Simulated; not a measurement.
**V_O in SnO2 (P4_2/mnm), charge 0**

Wanted: the geometry of V_O at charge 0 in SnO2 (P4_2/mnm), and the states that it brings. We take a cell of 96 host atoms with 1 O taken out.

Main program and level: unnamed code; plane-wave PAW DFT, PBEsol; relaxation of all atoms of a supercell; PAW set soft_1.

The cell holds 95 atoms: 32 Sn and 63 O. Cell: a = 11.498 Å, b = 11.498 Å, c = 13.485 Å, α = 54.1°, β = 54.1°, γ = 71.8°. It derives from SnO2 (space group P4_2/mnm). Nearest the centre at fractional (0.500, 0.500, 0.347): Sn86 at 2.07 Å, Sn2 at 2.07 Å, Sn73 at 2.07 Å, O81 at 2.61 Å, O77 at 2.92 Å, O20 at 2.92 Å, O18 at 2.92 Å, O79 at 2.92 Å.

The host's dielectric constants go in as inputs: (4.60, 4.60, 4.91) for the electrons alone, (13.48, 13.48, 10.42) with the ions, computed on the host (DFPT, PBEsol).

The cell's shortest repeat is 11.5 Å.

```
charge                                                                 : 0
total moment                                                           : none, the run has no spin polarisation
energy gained in the first finished relaxation of this state as set up : 1.55 eV, from the randomly displaced start
largest displacement from the ideal sites                              : 0.13 Å
atoms nearest to the centre                                            : Sn 2.16, Sn 2.17, Sn 2.19, O 2.56, O 2.84, O 2.84, O 2.84, O 2.84, O 2.88, O 2.88, O 2.88, O 2.88 Å
```

**Reading.** At charge 0 the cell relaxes by 1.55 eV from its start (a figure that depends in part on that start) in its first finished relaxation; after the last one (PBEsol) atoms stand up to 0.13 Å from the ideal sites. The energy fell by 1.553 eV from the randomly displaced start; against the sites as typed, Sn86 ends farthest off, by 0.13 Å. The character of the states at the filling edge was not obtained, because no run with that analysis finished for this charge. What this leaves open: one k-point off the zone centre stands for the whole zone; PBEsol makes the gap too small and tends to spread out bound carriers; spin–orbit coupling, which can matter with heavy atoms, is left out.

What was the input of the first run?

One input that does so (others would too):

q0.relax/input.yaml

```yaml
crystal:
  lattice:
    - [0.0, 4.76781196, 3.21190258]
    - [4.76781196, 0.0, 3.21190258]
    - [4.76781196, 4.76781196, 0.0]
  atoms:
    - { symbol: Sn, position: [0.25, 0.25, 0.25] }
    - { symbol: Sn, position: [0.75, 0.75, 0.75] }
    - { symbol: Sn, position: [0.0, 0.0, 0.0] }
    - { symbol: Sn, position: [0.5, 0.5, 0.5] }
    - { symbol: O, position: [0.056272, 0.443728, 0.75] }
    - { symbol: O, position: [0.556272, 0.943728, 0.25] }
    - { symbol: O, position: [0.443728, 0.056272, 0.75] }
    - { symbol: O, position: [0.943728, 0.556272, 0.25] }
    - { symbol: O, position: [0.0, 0.0, 0.306272] }
    - { symbol: O, position: [0.5, 0.5, 0.806272] }
    - { symbol: O, position: [0.0, 0.0, 0.693728] }
    - { symbol: O, position: [0.5, 0.5, 0.193728] }
  supercell: [2, 2, 2]
  defects: [{ vacancy: 82 }]
basis:
  ecutwfc: 420
  xc_grid: 2
hamiltonian:
  xc: pbesol
  pseudopotentials: { kind: paw, paw: { folder: soft_1 }, xc_functional: pbe }
kpoints:
  mp_grid: { grid: [1, 1, 1], shift: [0.25, 0.25, 0.25] }
scf:
  occupations: { method: fixed }
  max_iter: 100
output:
  forces: true
  charged_corrections:
    epsilon: [4.6, 4.6, 4.91]
    static_epsilon: [13.48, 13.48, 10.42]
    defect_position: [0.5, 0.5, 0.346864]
relax:
  f_tol: 0.015
  max_steps: 60
  random_displacement: { amplitude: 0.04, seed: 9610 }
checkpoint:
  write: "../q0.relax.run"
  compress: false
  write_wavefunctions: true
  write_every: 100000
```

Command:

```sh
> dft run input.yaml --threads 32 --pin off --max-ram 84787MiB --backend cuda --events-out ev --progress --plain --runs-dir out --max-vram 78GiB
```

Measured cost of this study's runs, whether or not they are used above (PBEsol, Sn32O63, 95 atoms, k-mesh 1×1×1), all on 1 × NVIDIA GB200 (shared by up to 2 runs) with 32 threads of Arm Neoverse V2, shared host:

| run | cutoff | wall time |
| --- | --- | --- |
| relaxation of atoms | 420 eV | 5.6 s |
| SCF (altered settings) | 250 eV | 2.1 s |
| SCF (altered settings) | 300 eV | 1.9 s |
| SCF (altered settings) | 350 eV | 1.7 s |
| SCF | 420 eV | 1.8 s |
| SCF | 500 eV | 2.1 s |
| SCF | 600 eV | 2.6 s |
| SCF | 750 eV | 3.5 s |

[Logs are printed without paths, hosts, clocks, repeated set-up lines and the standing remarks that a program may print on its own settings, such as how far it seeks lower states.]

[Hosts, paths, dates, database ids (printed as entryN), source tags and the programs' standing remarks are cut or masked in the printed files.]

[A defect's name tells the site on which it was built; relaxed atoms can leave that site.]

[For some hosts the program warned that the k-mesh of the response run may be too coarse for force constants and the static dielectric constant; such warnings are not shown here.]
